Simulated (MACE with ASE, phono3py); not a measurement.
# Lattice thermal conductivity of SrCl₂ at 100 K and 800 K, extrapolated from values between 200 K and 500 K

Single crystals of SrCl₂ serve as hosts for rare-earth ions. They are cooled from the melt and often studied cold, so a heat-flow estimate soon needs the conductivity at temperatures where I have no value. I have computed values at 200, 300 and 500 K. I want to see how far two hand rules carry them, up to 800 K and down to 100 K, before looking at the full calculation there.

## Why the resistivity should be nearly a straight line

I start from the relaxation-time form for a cubic crystal, summed over phonon modes,

$$\kappa=\frac13\sum C v^2\tau .$$

At fixed volume I take the velocities $v$ as constant. A mode of frequency $\omega$ decays into two others at a rate proportional to $(n'+\tfrac12)+(n''+\tfrac12)$, or absorbs a partner at a rate proportional to $n'-n''$. When $k_BT$ exceeds the phonon energies,

$$n+\tfrac12\simeq\frac{k_BT}{\hbar\omega}+\frac{\hbar\omega}{12k_BT}.$$

The first term makes every rate proportional to $T$. With $C$ constant, $\kappa\propto1/T$ and $W=1/\kappa\propto T$. Heavy ions and soft bonds keep the phonon energies of SrCl₂ low, so I expect this to be fair already at 200 K.

The second term shows what happens on cooling. With energy conserved, it adds $+\hbar\omega/12k_BT$ to the decay factor and $-\hbar\omega/12k_BT$ to the absorption factor, the latter being the first sign of partners freezing out. The heat capacity falls as $1-(\hbar\omega/k_BT)^2/12$, which raises $W$. All these corrections put a term $d/T$ into $W$, whose sign depends on which of them wins. Weak isotope scattering, with a rate independent of $T$, adds a constant. Over a limited range I replace the whole by

$$W=a+bT .$$

## The line

| quantity | symbol | value | unit | origin |
| --- | --- | --- | --- | --- |
| upper withheld temperature | $T^*$ | 800 | K | setting of the series |
| lower withheld temperature | $T_l$ | 100 | K | setting of the series |
| conductivity at 200 K | $\kappa_1$ | 2.851 | W/(m K) | computed [1] |
| conductivity at 500 K | $\kappa_3$ | 1.135 | W/(m K) | computed [1] |

[1] Computed: phono3py 4.10.0, machine-learned interatomic potential MACE-MPA-0 medium (trained on PBE and PBE+U energies and forces), no electrons; phono3py on the potential's forces.

The inputs are computed with a machine-learned interatomic potential, for three-phonon and isotope scattering. Starting structures of one or more of the runs came from the Crystallography Open Database. I write $W=1000/\kappa$ in units of $10^{-3}$ m K/W and fit by least squares.

Fitted rows, W = 1000/κ; u = T less its mean, w = W less its mean; the sums of the last two columns are S_xx and S_xy (computed: phono3py 4.10.0, machine-learned interatomic potential MACE-MPA-0 medium (trained on PBE and PBE+U energies and forces), no electrons; phono3py on the potential's forces):

| κ (W/(m K)) | T (K) | W (10⁻³ m K/W) | u | w | u² | u·w |
| --- | --- | --- | --- | --- | --- | --- |
| 2.851 | 200 | 350.8 | −133.3 | −235.83 | 17769 | 31436 |
| 1.894 | 300 | 528.0 | −33.3 | −58.63 | 1109 | 1952 |
| 1.135 | 500 | 881.1 | 166.7 | 294.47 | 27789 | 49088 |
| sum | 1000 | 1759.9 |  |  | 46667 | 82476 |
| mean | 333.3 | 586.63 |  |  |  |  |

$$b=\frac{S_{xy}}{S_{xx}}=\frac{82476}{46667}=1.767$$

in $10^{-3}$ m K/W per kelvin, and

$$a=\bar W-b\bar T=586.63-1.767\times333.3=-2.31$$

in $10^{-3}$ m K/W.

Residuals of the line, W less (intercept + slope × T) (arithmetic):

| T | W | line | residual |
| --- | --- | --- | --- |
| 200 | 350.8 | 351.09 | −0.29 |
| 300 | 528.0 | 527.79 | 0.21 |
| 500 | 881.1 | 881.19 | −0.09 |

Squaring the three residuals, adding them, dividing by $3-2=1$ and taking the root gives a scatter $s=0.37\times10^{-3}$ m K/W. The middle point lies above the line and the outer two below it, a slight downward curvature, as a negative $d$ would give.

The intercept is a tiny part of the resistivity at 300 K:

$$\frac{a}{W}=\frac{-2.31}{-2.31+1.767\times300}=-0.0044 .$$

Its sign still says something, once I know what the isotopes contribute.

Resistivity added by isotopes: 1000/κ with natural isotopes less that of the isotopically pure crystal (computed: phono3py 4.10.0, machine-learned interatomic potential MACE-MPA-0 medium (trained on PBE and PBE+U energies and forces), no electrons; phono3py on the potential's forces):

| T (K) | κ pure (W/(m K)) | ΔW (10⁻³ m K/W) |
| --- | --- | --- |
| 200 | 2.870 | 2.32 |
| 300 | 1.902 | 2.22 |
| 500 | 1.138 | 2.32 |

Within the rounding of $\kappa$, the isotope term is constant at about $2.3\times10^{-3}$ m K/W. Without it the intercept would be near $-4.6\times10^{-3}$ m K/W. The isotopes therefore hide half of a negative phonon term: the freezing of absorption partners outweighs the corrections that raise $W$.

## The power law

The engineer's form $\kappa=\kappa_{300}(T/300\ \mathrm K)^{-m}$ is a straight line of $\ln\kappa$ against $\ln T$. I draw it through the 200 K and 500 K values:

$$m=\frac{\ln(2.851/1.135)}{\ln(500/200)}=\frac{0.9210}{\ln(500/200)}=1.01 .$$

Before rounding, $m-1$ is only just above 0.005, so the rounding nearly doubles the departure from one. I keep this in mind for the comparison.

## The four predictions

For the power law I start each time from the nearer end of the fitted range. At 800 K,

$$\kappa_W=\frac{1000}{-2.31+1.767\times800}=0.7086\ \mathrm{W/(m\,K)},$$

$$\kappa_{\rm pow}=1.135\left(\frac{800}{500}\right)^{-1.01}=0.7060\ \mathrm{W/(m\,K)}.$$

At 100 K,

$$\kappa_W=\frac{1000}{-2.31+1.767\times100}=5.734\ \mathrm{W/(m\,K)},$$

$$\kappa_{\rm pow}=2.851\left(\frac{100}{200}\right)^{-1.01}=5.742\ \mathrm{W/(m\,K)}.$$

| quantity | model | reference value | unit | model less reference |
| --- | --- | --- | --- | --- |
| κ at 800 K, linear resistivity | 0.7086 | 0.7094 (a) | W/(m K) | −8.0×10⁻⁴ (−0.1 %) |
| κ at 800 K, power law | 0.7060 | 0.7094 (a) | W/(m K) | −0.0034 (−0.5 %) |
| κ at 100 K, linear resistivity | 5.734 | 5.898 (a) | W/(m K) | −0.16 (−2.8 %) |
| κ at 100 K, power law | 5.742 | 5.898 (a) | W/(m K) | −0.16 (−2.6 %) |

(a) Full calculation of the withheld temperature, by phono3py 4.10.0, machine-learned interatomic potential MACE-MPA-0 medium (trained on PBE and PBE+U energies and forces), no electrons; phono3py on the potential's forces.

## Reading the misses

The references are the withheld temperatures of the same calculation, so the comparison tests the extrapolation and not the potential.

At 800 K the line misses by 0.1 %, about what its scatter and the last digits of the inputs can produce when carried that far. I call it agreement. The power law is 0.5 % low. Since $\delta\kappa/\kappa=-\delta m\,\ln(T/500\ \mathrm K)$, the rounding of $m$ accounts for about 0.2 % of this. The rest has the sign I expect: the line's local exponent, $bT/(a+bT)$, tends to one on heating, while the power law keeps its slightly larger value.

At 100 K both rules are low by nearly 3 %, well beyond rounding. The small lead of the power law means nothing, because undoing the rounding of $m$ would lower its value by about 0.02 W/(m K) and put it behind the line.

The line's resistivity there is too high by roughly $5\times10^{-3}$ m K/W. The isotopes are not the cause: in the full calculation they still add about 2×10⁻³ m K/W at 100 K, nearly as much as at the fitted temperatures. The falling heat capacity acts the wrong way, since it lowers $\kappa$. What remains, by this argument, is the freezing of the absorption partners, already visible in the sign of $a$. A negative $d/T$ doubles in size between 200 K and 100 K, and a straight line cannot follow it.

## Where the rules hold

For this calculated crystal either rule serves from 200 K to 800 K, and I would take the line for the upper end. At 100 K I would accept an error of a few per cent. Further down, umklapp scattering freezes out and $\kappa$ climbs faster than either rule allows, until isotopes, defects and the crystal's boundaries limit it and the vanishing heat capacity brings it down again.

For a real crystal the upper end is less secure than the agreement suggests. Four-phonon scattering and thermal expansion, both absent from the calculation, steepen the fall of $\kappa$ on heating. Nearer the melting point the chlorine ions become mobile, and a picture of phonons in an ordered lattice no longer suffices. The absolute values need a separate test: potentials of this kind tend to be too soft, and the relaxation-time solution counts normal processes as resistive, which lowers $\kappa$.

Measured cost of this study's runs, whether or not they are used above (MACE-MPA-0, SrCl2), all on 2 threads of Arm Neoverse V2, shared host:

| program | run | atoms | supercell | third-order supercell | dense mesh | runs | wall time |
| --- | --- | --- | --- | --- | --- | --- | --- |
| MACE with ASE | relax cell and atoms | 3 | – | – | – | 1 | 8 s |
| MACE with ASE | second- and third-order force constants | 3 in the unit cell | 3×3×3 | 2×2×2 | – | 1 | 64 s |
| phono3py | three-phonon scattering from given force constants | 3 in the unit cell | 3×3×3 | 2×2×2 | 13×13×13 | 2 | 6.2 to 8.2 s each |
